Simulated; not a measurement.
# Self-trapping of an added electron in YVO4 (I4_1/amd)

Question: is an added electron in YVO4 (I4_1/amd) a free carrier or a small polaron? The trial puts it on one Y atom. The model is a cell of 48 host atoms; several levels of theory are compared, with their cost.

Program: an electronic-structure code. Level of theory: plane-wave PAW DFT, HSE06 form with 0.35 exact exchange; relaxation of all atoms of a supercell at fixed charge in a uniform background; PAW set soft_1. Results are calculated unless marked as measured.

In doubt: where a d or f shell is part filled, a hybrid can land on a higher state, so the values of those runs are not to be relied on.

## (1) The starting structure

The cell holds 48 atoms: 8 Y, 8 V and 32 O. Cell: a = 9.458 Å, b = 9.458 Å, c = 10.053 Å, α = 57.9°, β = 57.9°, γ = 64.2°. It derives from YVO4 (space group I4_1/amd). Nearest the centre at fractional (0.500, 0.500, 0.500): Y3 at 0.00 Å, O30 at 2.49 Å, O47 at 2.49 Å, O19 at 2.49 Å, O34 at 2.49 Å, O42 at 2.62 Å, O37 at 2.62 Å, O27 at 2.62 Å. The cell carries charge −1.

Known beforehand: the electronic dielectric constant, (4.01, 4.01, 4.89), and the static one, (9.78, 9.78, 15.47), computed on the host (DFPT, PBEsol).

The cell's shortest repeat is 9.5 Å.

The centre named in tables marks the trial (one Y atom), and distances without another origin count from it. The distances above are those of the displaced start.

## (2) Relaxation with the electron, HSE06 (α = 0.35)

Semilocal functionals spread an added carrier through self-interaction, so the relaxation is made with exact exchange mixed in. The share of exact exchange was chosen, not fitted; 1/ε∞ of the host is 0.23. A carrier doesn't trap itself from the perfect lattice, where equivalent sites compete, so the atoms around the trial site start displaced and the spin starts there. The total moment is locked to that of one carrier.

Input file qm1_M1_trap.hrelax/input.yaml:

```yaml
crystal:
  lattice:
    - [0.0, 7.10835793, 6.23950391]
    - [7.10835793, 0.0, 6.23950391]
    - [7.10835793, 7.10835793, 0.0]
  atoms:
    - { symbol: "Y", position: [0.0, 0.0, 0.0] }
    - { symbol: "Y", position: [0.25, 0.25, 0.25] }
    - { symbol: "Y", position: [0.5, 0.5, 0.5], spin: 1.0 }
    - { symbol: "Y", position: [0.75, 0.75, 0.75] }
    - { symbol: "Y", position: [0.125, 0.625, 0.875] }
    - { symbol: "Y", position: [0.375, 0.875, 0.125] }
    - { symbol: "Y", position: [0.625, 0.125, 0.375] }
    - { symbol: "Y", position: [0.875, 0.375, 0.625] }
    - { symbol: V, position: [0.0, 0.0, 0.5] }
    - { symbol: V, position: [0.25, 0.25, 0.75] }
    - { symbol: V, position: [0.5, 0.5, 0.0] }
    - { symbol: V, position: [0.75, 0.75, 0.25] }
    - { symbol: V, position: [0.125, 0.625, 0.375] }
    - { symbol: V, position: [0.375, 0.875, 0.625] }
    - { symbol: V, position: [0.625, 0.125, 0.875] }
    - { symbol: V, position: [0.875, 0.375, 0.125] }
    - { symbol: O, position: [0.195291, 0.879913, 0.804709] }
    - { symbol: O, position: [0.445291, 0.129913, 0.054709] }
    - { symbol: O, position: [0.712364, 0.369412, 0.287636] }
    - { symbol: O, position: [0.945291, 0.629913, 0.554709] }
    - { symbol: O, position: [0.004913, 0.820291, 0.679709] }
    - { symbol: O, position: [0.254913, 0.070291, 0.929709] }
    - { symbol: O, position: [0.504913, 0.320291, 0.179709] }
    - { symbol: O, position: [0.775973, 0.576157, 0.423843] }
    - { symbol: O, position: [0.070291, 0.254913, 0.745087] }
    - { symbol: O, position: [0.320291, 0.504913, 0.995087] }
    - { symbol: O, position: [0.576157, 0.775973, 0.224027] }
    - { symbol: O, position: [0.820291, 0.004913, 0.495087] }
    - { symbol: O, position: [0.129913, 0.445291, 0.370087] }
    - { symbol: O, position: [0.369412, 0.712364, 0.630588] }
    - { symbol: O, position: [0.629913, 0.945291, 0.870087] }
    - { symbol: O, position: [0.879913, 0.195291, 0.120087] }
    - { symbol: O, position: [0.054709, 0.370087, 0.129913] }
    - { symbol: O, position: [0.287636, 0.630588, 0.369412] }
    - { symbol: O, position: [0.554709, 0.870087, 0.629913] }
    - { symbol: O, position: [0.804709, 0.120087, 0.879913] }
    - { symbol: O, position: [0.224027, 0.423843, 0.775973] }
    - { symbol: O, position: [0.495087, 0.679709, 0.004913] }
    - { symbol: O, position: [0.745087, 0.929709, 0.254913] }
    - { symbol: O, position: [0.995087, 0.179709, 0.504913] }
    - { symbol: O, position: [0.179709, 0.995087, 0.320291] }
    - { symbol: O, position: [0.423843, 0.224027, 0.576157] }
    - { symbol: O, position: [0.679709, 0.495087, 0.820291] }
    - { symbol: O, position: [0.929709, 0.745087, 0.070291] }
    - { symbol: O, position: [0.120087, 0.804709, 0.195291] }
    - { symbol: O, position: [0.370087, 0.054709, 0.445291] }
    - { symbol: O, position: [0.630588, 0.287636, 0.712364] }
    - { symbol: O, position: [0.870087, 0.554709, 0.945291] }
  host:
    repeats: [1, 1, 1]
    atoms:
      - { symbol: "Y", position: [0.0, 0.0, 0.0] }
      - { symbol: "Y", position: [0.25, 0.25, 0.25] }
      # ... 46 more atoms of the perfect host
total_charge: -1
basis:
  ecutwfc: 420
  xc_grid: 2
hamiltonian:
  xc: { preset: hse06, exx: 0.35 }
  pseudopotentials: { kind: paw, paw: { folder: soft_1 } }
kpoints:
  mp_grid: { grid: [1, 1, 1] }
magnetization:
  spin_polarized: true
  initial_magnetization: 1
  spin_locking: { lock_magnetization: hard }
scf:
  occupations: { method: fixed }
  max_iter: 80
output:
  forces: true
  charged_corrections:
    epsilon: [4.01, 4.01, 4.89]
    static_epsilon: [9.78, 9.78, 15.47]
    defect_position: [0.5, 0.5, 0.5]
relax:
  f_tol: 0.03
  max_steps: 45
  random_displacement: { amplitude: 0.02, seed: 1835 }
checkpoint:
  write: "../qm1_M1_trap.hrelax.run"
  compress: false
  write_wavefunctions: true
  write_every: 100000
```

Started as:

```bash
$ dft run input.yaml --threads 8 --pin off --max-ram 17899MiB --backend cpu --events-out ev --progress --plain --runs-dir out
```

Numbers of over 12 decimals in the logs are rounded to 6 here.

What it wrote:

```text
[... repeated set-up lines and file paths are left out, and long positions are rounded to six places ...]
exact exchange: scf.exx.singularity resolves to wigner_seitz, which cuts the screened interaction at the faces of the exchange supercell's Wigner-Seitz cell, so that each pair interacts once, at the shortest of its separations (the periodic images that this [...]
Engine: dft, aarch64-unknown-linux-gnu
Pseudopotentials: kind: paw
Pseudopotential: Y, paw, valence charge 11, recommended cutoff 420 eV (normal), soft_1/Y.paw
Pseudopotential: V, paw, valence charge 13, recommended cutoff 420 eV (normal), soft_1/V.paw
Pseudopotential: O, paw, valence charge 6, recommended cutoff 420 eV (normal), soft_1/O.paw
Functional definition: unnamed
  parameter a_1 = 0.35
  parameter omega_1 = 0.207870/angstrom
  exchange = pbe_x + (-a_1)*pbe_x_sr(omega_1) + a_1*exact_x_sr(omega_1)
  correlation = pbe_c
davidson cushion auto → on  (no smearing: the cushion is to keep the highest requested band from converging to the state above it; pin scf.eigensolver.cushion to override)
Crystal: 48 atoms, lattice volume = 630.549 Å³
Basis set: ecut = 420 eV, 12281 PW (Γ), exchange–correlation on 128×128×144 points (8 copies of the dense FFT grid, shifted against one another)
Bands: 241, of which v1, the nominal top of the filled ones, is band 193 counted from 1 (192 counted from 0)
Symmetry: 1 space group operations
k-points: 1
Non-local potential: Y, projectors of the file, l = 0: 3, l = 1: 2, l = 2: 2, l = 3: 1
Non-local potential: V, projectors of the file, l = 0: 3, l = 1: 2, l = 2: 3, l = 3: 1
Non-local potential: O, projectors of the file, l = 0: 2, l = 1: 2, l = 2: 1
PAW form: soft (Blöchl's): semilocal exchange-correlation on the pseudo side does not see the compensation charge
PAW frozen core: Y, regenerated for the run's functional, and the local potential with it (the file was generated under x = pbe(κ = 0.804, μ = 0.219515), c = pbe(β = 0.066725))
PAW frozen core: V, regenerated for the run's functional, and the local potential with it (the file was generated under x = pbe(κ = 0.804, μ = 0.219515), c = pbe(β = 0.066725))
PAW frozen core: O, regenerated for the run's functional, and the local potential with it (the file was generated under x = pbe(κ = 0.804, μ = 0.219515), c = pbe(β = 0.066725))
PAW one-centre angular grid: Y, 590 points (default); XC on 64 Gauss nodes
PAW one-centre angular grid: V, 590 points (default); XC on 64 Gauss nodes
PAW one-centre angular grid: O, 110 points (default); XC on 96 Gauss nodes
Initial density: superposition of atomic densities (chi_scale 0.1, normalization cell, long waves kept (reshape's long-wave potential 0.08 eV rms))
Starting moments: Σ|m| = 1 μB on 1 of 48 sites
Initial wavefunctions: pseudopotential atomic-orbital guess
Functional: x = pbe(κ = 0.804, μ = 0.219515), c = pbe(β = 0.066725), warm-up for x = pbe(κ = 0.804, μ = 0.219515) + 0.35 (exact − pbe) at short range (hse, ω = 0.207870 Å⁻¹), c = pbe(β = 0.066725)
iter 1 solved again at ethr=5.59e-3 eV; its pass at ethr=1.00e-1 eV (dr2=2.15e1 eV) is discarded
SCF iter   1: F=—  HF=-72303.765135 eV  |F-HF|=—  |Δ(HF+E_count)|=         —  Δρ=2.89e-2 (↑2.89e-2 ↓2.84e-2)  dr2=2.16e1  dr2_m=3.68e-1  M=1.000 μB ∫|m|=1.065 μB  β_m=0.30  ethr=5.59e-3  ⟨swp⟩=3.0  Hψ=2620  notcnv=0
preconditioner: auto → none  [insulator: Δε(μ)=0.441 eV  Ē_g=13.109 eV  n_scr=164 (ndim 8)  ℏωp=25.8 eV  f_vac=0.000]
SCF iter   2: F=—  HF=-72299.602658 eV  |F-HF|=—  |Δ(HF+E_count)|=    4.16e0  Δρ=1.90e-2 (↑1.72e-2 ↓1.90e-2)  dr2=6.84e0  dr2_m=1.61e-1  M=1.000 μB ∫|m|=1.124 μB  β_m=0.44  ethr=5.59e-3  ⟨swp⟩=4.0  Hψ=1123  notcnv=0
SCF iter   3: F=—  HF=-72301.083490 eV  |F-HF|=—  |Δ(HF+E_count)|=    1.48e0  Δρ=2.43e-2 (↑2.43e-2 ↓2.07e-2)  dr2=1.65e1  dr2_m=7.43e-2  M=1.000 μB ∫|m|=1.179 μB  β_m=0.33  ethr=1.78e-3  ⟨swp⟩=4.0  Hψ=1427  notcnv=0  recentre
SCF iter   4: F=—  HF=-72299.316557 eV  |F-HF|=—  |Δ(HF+E_count)|=    1.77e0  Δρ=6.80e-3 (↑6.56e-3 ↓6.80e-3)  dr2=1.12e0  dr2_m=2.59e-2  M=1.000 μB ∫|m|=1.209 μB  β_m=0.31  ethr=1.78e-3  ⟨swp⟩=4.0  Hψ=1189  notcnv=0
SCF iter   5: F=—  HF=-72299.340146 eV  |F-HF|=—  |Δ(HF+E_count)|=   2.36e-2  Δρ=4.42e-3 (↑4.42e-3 ↓3.75e-3)  dr2=3.27e-1  dr2_m=1.31e-2  M=1.000 μB ∫|m|=1.237 μB  β_m=0.30  ethr=2.90e-4  ⟨swp⟩=4.0  Hψ=1115  notcnv=0
SCF iter   6: F=—  HF=-72299.357447 eV  |F-HF|=—  |Δ(HF+E_count)|=   1.73e-2  Δρ=2.90e-3 (↑2.90e-3 ↓2.21e-3)  dr2=1.26e-1  dr2_m=5.56e-3  M=1.000 μB ∫|m|=1.262 μB  β_m=0.31  ethr=8.50e-5  ⟨swp⟩=3.0  Hψ=1149  notcnv=0
SCF iter   7: F=—  HF=-72299.366569 eV  |F-HF|=—  |Δ(HF+E_count)|=   9.12e-3  Δρ=1.46e-3 (↑1.46e-3 ↓1.45e-3)  dr2=5.06e-2  dr2_m=1.71e-3  M=1.000 μB ∫|m|=1.288 μB  β_m=0.26  ethr=3.28e-5  ⟨swp⟩=3.0  Hψ=1132  notcnv=0
SCF iter   8: F=—  HF=-72299.365951 eV  |F-HF|=—  |Δ(HF+E_count)|=   6.18e-4  Δρ=6.60e-4 (↑6.60e-4 ↓4.70e-4)  dr2=5.43e-3  dr2_m=6.82e-4  M=1.000 μB ∫|m|=1.305 μB  β_m=0.24  ethr=1.31e-5  ⟨swp⟩=3.0  Hψ=1122  notcnv=0
SCF iter   9: F=—  HF=-72299.366256 eV  |F-HF|=—  |Δ(HF+E_count)|=   3.05e-4  Δρ=3.99e-4 (↑3.99e-4 ↓3.09e-4)  dr2=1.03e-3  dr2_m=3.56e-4  M=1.000 μB ∫|m|=1.314 μB  β_m=0.35  ethr=1.41e-6  ⟨swp⟩=3.0  Hψ=1164  notcnv=0
SCF iter  10: F=—  HF=-72299.366558 eV  |F-HF|=—  |Δ(HF+E_count)|=   3.02e-4  Δρ=3.58e-4 (↑3.58e-4 ↓2.79e-4)  dr2=2.30e-3  dr2_m=2.09e-4  M=1.000 μB ∫|m|=1.325 μB  β_m=0.30  ethr=2.67e-7  ⟨swp⟩=4.0  Hψ=1270  notcnv=0
SCF iter  11: F=—  HF=-72299.366405 eV  |F-HF|=—  |Δ(HF+E_count)|=   1.54e-4  Δρ=2.36e-4 (↑2.36e-4 ↓1.74e-4)  dr2=4.71e-4  dr2_m=1.33e-4  M=1.000 μB ∫|m|=1.328 μB  β_m=0.32  ethr=2.67e-7  ⟨swp⟩=4.0  Hψ=1159  notcnv=0
SCF iter  12: F=—  HF=-72299.367820 eV  |F-HF|=—  |Δ(HF+E_count)|=   1.42e-3  Δρ=1.38e-4 (↑1.38e-4 ↓8.61e-5)  dr2=1.94e-4  dr2_m=4.22e-5  M=1.000 μB ∫|m|=1.339 μB  β_m=0.29  ethr=1.22e-7  ⟨swp⟩=3.0  Hψ=1130  notcnv=0
SCF iter  13: F=—  HF=-72299.367819 eV  |F-HF|=—  |Δ(HF+E_count)|=   5.79e-7  Δρ=7.46e-5 (↑7.46e-5 ↓6.04e-5)  dr2=6.52e-5  dr2_m=1.54e-5  M=1.000 μB ∫|m|=1.344 μB  β_m=0.30  ethr=5.04e-8  ⟨swp⟩=3.0  Hψ=1142  notcnv=0
SCF iter  14: F=—  HF=-72299.367821 eV  |F-HF|=—  |Δ(HF+E_count)|=   2.13e-6  Δρ=5.61e-5 (↑4.27e-5 ↓5.61e-5)  dr2=3.26e-5  dr2_m=6.86e-6  M=1.000 μB ∫|m|=1.347 μB  β_m=0.29  ethr=1.69e-8  ⟨swp⟩=3.0  Hψ=1137  notcnv=0
SCF iter  15: F=—  HF=-72299.367823 eV  |F-HF|=—  |Δ(HF+E_count)|=   1.40e-6  Δρ=3.70e-5 (↑3.70e-5 ↓3.08e-5)  dr2=2.23e-5  dr2_m=2.80e-6  M=1.000 μB ∫|m|=1.350 μB  β_m=0.25  ethr=8.47e-9  ⟨swp⟩=3.0  Hψ=1135  notcnv=0
[...]
hybrid outer 1: dexx = +8.794e-2 eV, tail = 1.11e-4 eV
SCF iter   1: F=—  HF=-72310.569632 eV  |F-HF|=—  |Δ(HF+E_count)|=         —  Δρ=2.64e-5 (↑2.64e-5 ↓2.58e-5)  dr2=1.46e-5  dr2_m=8.62e-8  M=1.000 μB ∫|m|=1.170 μB  β_m=0.30  ethr=1.44e-7  ⟨swp⟩=3.5  Hψ=1201  notcnv=0
SCF iter   2: F=—  HF=-72310.569636 eV  |F-HF|=—  |Δ(HF+E_count)|=   4.71e-6  Δρ=2.03e-5 (↑2.03e-5 ↓1.97e-5)  dr2=4.73e-6  dr2_m=6.23e-8  M=1.000 μB ∫|m|=1.170 μB  β_m=0.37  ethr=3.28e-9  ⟨swp⟩=5.0  Hψ=1314  notcnv=0
SCF iter   3: F=—  HF=-72310.569636 eV  |F-HF|=—  |Δ(HF+E_count)|=   2.29e-7  Δρ=1.37e-5 (↑1.37e-5 ↓1.32e-5)  dr2=1.86e-6  dr2_m=3.85e-8  M=1.000 μB ∫|m|=1.170 μB  β_m=0.47  ethr=1.17e-9  ⟨swp⟩=5.5  Hψ=1194  notcnv=0
SCF iter   4: F=—  HF=-72310.569636 eV  |F-HF|=—  |Δ(HF+E_count)|=   4.88e-7  Δρ=7.20e-6 (↑7.20e-6 ↓6.58e-6)  dr2=4.94e-7  dr2_m=2.11e-8  M=1.000 μB ∫|m|=1.170 μB  β_m=0.51  ethr=4.60e-10  ⟨swp⟩=6.5  Hψ=1233  notcnv=0
SCF iter   5: F=—  HF=-72310.569636 eV  |F-HF|=—  |Δ(HF+E_count)|=   5.65e-8  Δρ=3.78e-6 (↑3.78e-6 ↓3.07e-6)  dr2=2.10e-7  dr2_m=1.03e-8  M=1.000 μB ∫|m|=1.170 μB  β_m=0.53  ethr=1.19e-10  ⟨swp⟩=7.0  Hψ=1292  notcnv=0  defer=2
SCF iter   6: F=—  HF=-72310.569636 eV  |F-HF|=—  |Δ(HF+E_count)|=   3.66e-8  Δρ=2.03e-6 (↑2.03e-6 ↓9.89e-7)  dr2=3.64e-8  dr2_m=6.63e-9  M=1.000 μB ∫|m|=1.170 μB  β_m=0.61  ethr=5.06e-11  ⟨swp⟩=7.0  Hψ=1240  notcnv=0  defer=2
SCF iter   7: F=—  HF=-72310.569636 eV  |F-HF|=—  |Δ(HF+E_count)|=   2.26e-8  Δρ=1.80e-6 (↑1.80e-6 ↓1.22e-6)  dr2=4.95e-8  dr2_m=3.72e-9  M=1.000 μB ∫|m|=1.170 μB  β_m=0.65  ethr=7.07e-12  ⟨swp⟩=8.0  Hψ=1498  notcnv=0  defer=2
SCF iter   8: F=—  HF=-72310.569636 eV  |F-HF|=—  |Δ(HF+E_count)|=   3.65e-9  Δρ=1.30e-6 (↑1.30e-6 ↓6.90e-7)  dr2=2.02e-8  dr2_m=2.45e-9  M=1.000 μB ∫|m|=1.170 μB  β_m=0.71  ethr=7.07e-12  ⟨swp⟩=6.5  Hψ=1285  notcnv=0  defer=8
SCF iter   9: F=—  HF=-72310.569636 eV  |F-HF|=—  |Δ(HF+E_count)|=   2.61e-8  Δρ=1.37e-6 (↑1.37e-6 ↓1.04e-6)  dr2=3.92e-8  dr2_m=1.37e-9  M=1.000 μB ∫|m|=1.170 μB  β_m=0.61  ethr=4.53e-12 (applied; sched 3.81e-12)  ⟨swp⟩=8.5  Hψ=1389  notcnv=0
SCF iter  10: F=-72310.569636 eV  HF=-72310.569636 eV  |F-HF|=6.64e-9  |Δ(HF+E_count)|=   1.43e-8  Δρ=8.45e-7 (↑8.45e-7 ↓5.59e-7)  dr2=1.01e-8  dr2_m=7.02e-10  M=1.000 μB ∫|m|=1.170 μB  ethr=4.56e-12 (applied; sched 3.81e-12)  ⟨swp⟩=8.5  Hψ=1289  notcnv=0
SCF 27 converged in 10 iterations: F = -72310.569636 eV  dr2 = 1.01e-8
  Residual-converged pass: ⟨swp⟩=2.0  Hψ=831  notcnv=0  max |occ|·‖R‖ = 1.8e-6 eV (tolerance 2.5e-6 eV)  dr2=1.01e-8  dr2_m=7.02e-10  dr2_onsite=1.51e-9  max |Δocc| = 0.0e0
hybrid outer 2: dexx = +1.186e-5 eV, tail = 1.36e-7 eV, Δε = 1.98e-3 eV (about 1.73e-4 eV left of the loop's levels), ΔF = 3.93e-2 eV/Å (tail 5.76e-3)
this state was not tested for a lower state beside it, because the functional holds exact exchange (a hybrid, or Hartree-Fock), whose exchange loop this test does not read (fock_operator); [...]
relax step   8: F+E_penalty+E_count = -72310.56963538 eV  Δ(F+E_penalty+E_count) = -2.405e-3 eV  max|allowed force component| = 2.255e-2 eV/Å  Δτ_max = 0.0071 Å  (17 SCF iters, accepted)
hybrid SCF converged: 2 outer / 17 inner (+0 warm-up), last move |dexx| = 1.19e-5 eV, tail = 1.36e-7 eV
Magnetization: 1.0000 μB (193.0000 up, 192.0000 down)
Absolute magnetization: 1.1731 μB (∫|ρ↑−ρ↓|, with the PAW one-centre terms)
Spin contamination: 0.0056 ħ² per cell (⟨S²⟩ above its minimum at these occupations)
Per-site moments (μB) at R_I (Å): [(0.000863811, 0.954178), (6.620139800145464e-5, 0.947292), (0.000868426, 0.954919), [... 45 left out ...]
Free energy (F): -72310.569635 eV
Harris-Foulkes:  -72310.569635 eV  (|F-HF|=6.64e-9)
Internal energy: -72310.569635 eV  (E = F + TS)
E sigma→0 (E₀):  -72310.569635 eV
Fermi energy:    7.628199 (↑ 7.628199, ↓ 5.063720) eV
--- Per-component energies (eV) ---
  E_band       = -4520.727568
  E_kinetic    = 10357.561436
  E_local      = -29647.575145  (includes V_loc(G=0)·N_el)
  E_nonlocal   = 2425.881687
  E_hartree    = 11292.418775
  E_xc         = -3370.848159
  E_vxc        = -4111.678935  (∫ρ·V_xc dr)
  E_exx        = -1701.075326  (= α·E_x^exact, valence–valence)
  E_paw        = -36325.245066  (= ΣΔE_a)
  E_vpaw       = -2727.640842  (= ΣTr[D̂ρ^β])
  E_aug_tail   = 0.034766  (compensation charges beyond the density's cutoff)
  E_ewald      = -25334.253088
  E_core_change = -7.469514  (= ΣΔE_core)
  E_smearing   = -0.000000  (= −TS)
  E_closure    = 0.000000  (closes the sum)
  E_deformation_potential = -16.467114  (in the stress; not in F)
  Σ components = -72310.569635   (vs F -72310.569635, Δ=0.00e0)
--- Forces (eV/Å), atoms counted from 1 ---
  atom   1  Y      0.00378145    -0.00049414    -0.00341317
  atom   2  Y     -0.00005232     0.01403001    -0.00102502
  atom   3  Y      0.00566328    -0.00033945     0.00001998
  [... 6 atoms left out ...]
  atom  10  V     -0.01214424     0.00446385    -0.02122431
  [... 8 atoms left out ...]
  atom  19  O     -0.01131185     0.00173057    -0.00438752
  [... 4 atoms left out ...]
  atom  24  O     -0.00072985     0.00307249     0.00044304
  [... 2 atoms left out ...]
  atom  27  O     -0.00052608    -0.00431700    -0.00413564
  [... 2 atoms left out ...]
  atom  30  O      0.00350860    -0.00023006    -0.01462298
  [... 3 atoms left out ...]
  atom  34  O     -0.00087471    -0.00530283     0.00437646
  [... 2 atoms left out ...]
  atom  37  O      0.00094704     0.00126661     0.01313191
  [... 4 atoms left out ...]
  atom  42  O      0.01145159    -0.00013914     0.00930326
  [... 4 atoms left out ...]
  atom  47  O     -0.00186807     0.00814886    -0.00002288
  [... 1 atom left out ...]
  max |Σ_I F_I| component: 3.43e-4 eV/Å
--- Charged-cell corrections in eV (Makov–Payne, q = -1.000 e, ε = [9.780, 9.780, 15.470]) ---
  F (periodic)     = -72310.569635  (uncorrected; the corrections below are reported, never added to it)
  E_corr1          = +0.212826  (monopole, q²α_M/2ε̄L, of the cell on which ε is isotropic)
  F Makov-Payne    = -72310.356809  (F + E_corr1; no measured alignment; for a localised charge, not one spread in a band: unchecked)
  no potential alignment in this run, which stands beside a crystal: run the host's input off dft write-host-input, and read the two finished runs by dft place-levels (neither reads a slab, a wire or a sheet, whose cell leaves a vacuum)
--- Band table (eV) ---
  k-point 0 ↑: bands = ["-65.1349", "-65.1340", "-65.0184", "-65.0174", [... 211 left out ...] "12.2391", "12.2468", "12.2479", "12.3547"]
  k-point 0 ↓: bands = ["-65.1294", "-65.1285", "-65.0124", "-65.0114", [... 211 left out ...] "12.3127", "12.4197", "12.4293", "12.6398"]
  guard bands above this table: 22 of the run's 241 bands. The solve was not asked for them (output.publish_guard_bands: true or output.eigenvalues: true publishes all)
--- Relaxed structure (8 steps of the walk, 7 accepted, 0 SCFs on fresh bases) ---
  F+E_penalty+E_count = -72310.56963538 eV   max|allowed force component| = 2.255e-2 eV/Å
  atoms:
    - { symbol: Y, position: [0.002240, 0.002167, -0.002156] }
    - { symbol: Y, position: [0.249915, 0.250099, 0.249949] }
    - { symbol: Y, position: [0.497919, 0.497945, 0.502159] }
    [... 6 atoms left out ...]
    - { symbol: V, position: [0.249897, 0.250258, 0.750132] }
    [... 8 atoms left out ...]
    - { symbol: O, position: [0.701426, 0.384947, 0.298610] }
    [... 4 atoms left out ...]
    - { symbol: O, position: [0.756874, 0.572649, 0.427538] }
    [... 2 atoms left out ...]
    - { symbol: O, position: [0.572548, 0.757029, 0.243125] }
    [... 2 atoms left out ...]
    - { symbol: O, position: [0.385018, 0.701689, 0.614988] }
    [... 3 atoms left out ...]
    - { symbol: O, position: [0.302417, 0.622961, 0.377065] }
    [... 2 atoms left out ...]
    - { symbol: O, position: [0.252663, 0.437292, 0.747296] }
    [... 4 atoms left out ...]
    - { symbol: O, position: [0.437056, 0.252829, 0.563089] }
    [... 4 atoms left out ...]
    - { symbol: O, position: [0.622968, 0.302447, 0.697676] }
    [... 1 atom left out ...]
```

The job ended after 13 min (8 threads of Arm Neoverse V2, shared host; peak memory 2.4 GiB).

The steps of the relaxation:

| step | energy less that of the first step (eV) | largest force component (eV/Å) |
| --- | --- | --- |
| 1 | 0.0000 | 8.7482 |
| 2 | -4.3895 | 3.1190 |
| 3 | -4.8718 | 1.3242 |
| 4 | -5.1135 | 0.5658 |
| 5 | -4.6657 | 1.6150 |
| 6 | -5.2021 | 0.2227 |
| 7 | -5.2113 | 0.0792 |
| 8 | -5.2137 | 0.0226 |

Relaxation step 5 was tried and not accepted.

The atoms that moved most (Å, from the sites as typed, ahead of the random displacement):

| atom | dx | dy | dz | length |
| --- | --- | --- | --- | --- |
| O42 | 0.111 | 0.000 | 0.262 | 0.285 |
| O37 | -0.109 | -0.001 | 0.262 | 0.284 |
| O30 | -0.188 | -0.001 | 0.031 | 0.190 |
| O19 | 0.187 | 0.000 | 0.029 | 0.190 |
| O24 | 0.000 | -0.110 | -0.141 | 0.179 |
| O27 | 0.000 | 0.110 | -0.141 | 0.178 |
| O47 | 0.000 | -0.159 | 0.045 | 0.165 |
| O34 | -0.001 | 0.159 | 0.044 | 0.165 |

The moves above count from the input, in which the atoms at the trial site were already displaced.

The atoms nearest to the centre after the run:

| atom | distance (Å) |
| --- | --- |
| Y3 | 0.026 |
| O19 | 2.313 |
| O30 | 2.315 |
| O34 | 2.325 |
| O47 | 2.326 |
| O42 | 2.336 |
| O37 | 2.338 |
| O27 | 2.438 |
| O24 | 2.438 |

Largest moments: 0.72 μB on V10, 0.00 μB on V15 and 0.00 μB on V13. The sizes of the moments in the atoms' spheres add to about 0.8 μB, shared by 1.1 atoms in effect, 95 % of it within 3.2 Å of the largest: the carrier is localised, 3.1 Å from the trial site.

[end of part 1 of 3]

[Logs are printed without paths, hosts, clocks, repeated set-up lines and the standing remarks that a program may print on its own settings, such as how far it seeks lower states.]

[Hosts, paths, dates, database ids (printed as entryN), source tags and the programs' standing remarks are cut or masked in the printed files.]

[For some hosts the program warned that the k-mesh of the response run may be too coarse for force constants and the static dielectric constant; such warnings are not shown here.]
